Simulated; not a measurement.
# Si (Fd-3m, 2 atoms in the cell): heat capacity C_V against temperature, fitted and tested on a withheld row

The database entry behind the starting cell differs from later determinations by our own check (about 0.1 % short), so it need not match the best structure at ambient conditions.

System: Si (Fd-3m, 2 atoms in the cell), 2 Si in the cell. Cell as run: a = 3.820, b = 3.820, c = 3.820 Å, angles 60.0, 60.0, 60.0°, 2 atoms. From the study “Si (Fd-3m, 2 atoms in the cell): from the cell to its phonons”.

Method: DFT LDA, scalar-relativistic, plane waves, PAW. Settings shared by all rows: cutoff 420 eV, 12×12×12 k-mesh, 4×4×4 q-mesh, fixed occupations. These are harmonic frequencies at zero temperature: anharmonic shifts, linewidths and thermal expansion are left out.

Harmonic thermodynamic functions per atom, from the density of states. Interpolated from a 4×4×4 q mesh.

Results; the value marked ? is withheld:

```tsv
temperature (K)	heat capacity C_V (J/mol-atom/K)
0	0.00
50	2.59
100	7.69
200	15.79
300	19.89
400	21.84
500	22.88
600	23.47
700	23.85
800	?
900	24.27
1000	24.40
```

Fit the rows given and predict the heat capacity C_V at temperature = 800 K.

**Law.** At high temperature the harmonic heat capacity approaches 3R as C_V = 3R (1 − Θ²/20T² + b/T⁴), a parabola in 1/T², with Θ the second-moment Debye temperature. Only rows above 0.85 × 3R are used. In symbols, C_V = c0 + c1 w + c2 w², w = 10⁴/T², with heat capacity C_V in J/mol-atom/K.

**Fit.** Least squares on 6 rows gives c0 = 24.9406, c1 = -55.2911 and c2 = 91.1746.

```tsv
temperature (K)	w	computed	fit	computed − fit
400	0.0625	21.84	21.841	-0.001
500	0.04	22.88	22.875	0.005
600	0.027778	23.47	23.475	-0.005
700	0.020408	23.85	23.850	0.000
900	0.012346	24.27	24.272	-0.002
1000	0.01	24.40	24.397	0.003
```

The intercept, 24.94, stands against 3R = 24.94 J/(mol K). From the linear term, Θ = √(−20 × 10⁴ c1 / c0) = 666 K.

**Prediction.** At temperature = 800 K, w = 0.015625, so the law predicts 24.099 J/mol-atom/K. The computed value is 24.10 J/mol-atom/K, within one unit of its last digit of the prediction. The row lies between fitted rows, so this is an interpolation. The miss is of the size of the rounding of the printed values.

Run time: 70 s on 4 threads of AMD EPYC 7R43 (Zen 3), shared host (DFPT phonons, LDA, Si, 2 atoms, k-mesh 12×12×12, cutoff 420 eV, q-mesh 4×4×4).

[Logs are printed without paths, hosts, clocks, repeated set-up lines and the standing remarks that a program may print on its own settings, such as how far it seeks lower states.]

[Hosts, paths, dates, database ids (printed as entryN), source tags and the programs' standing remarks are cut or masked in the printed files.]
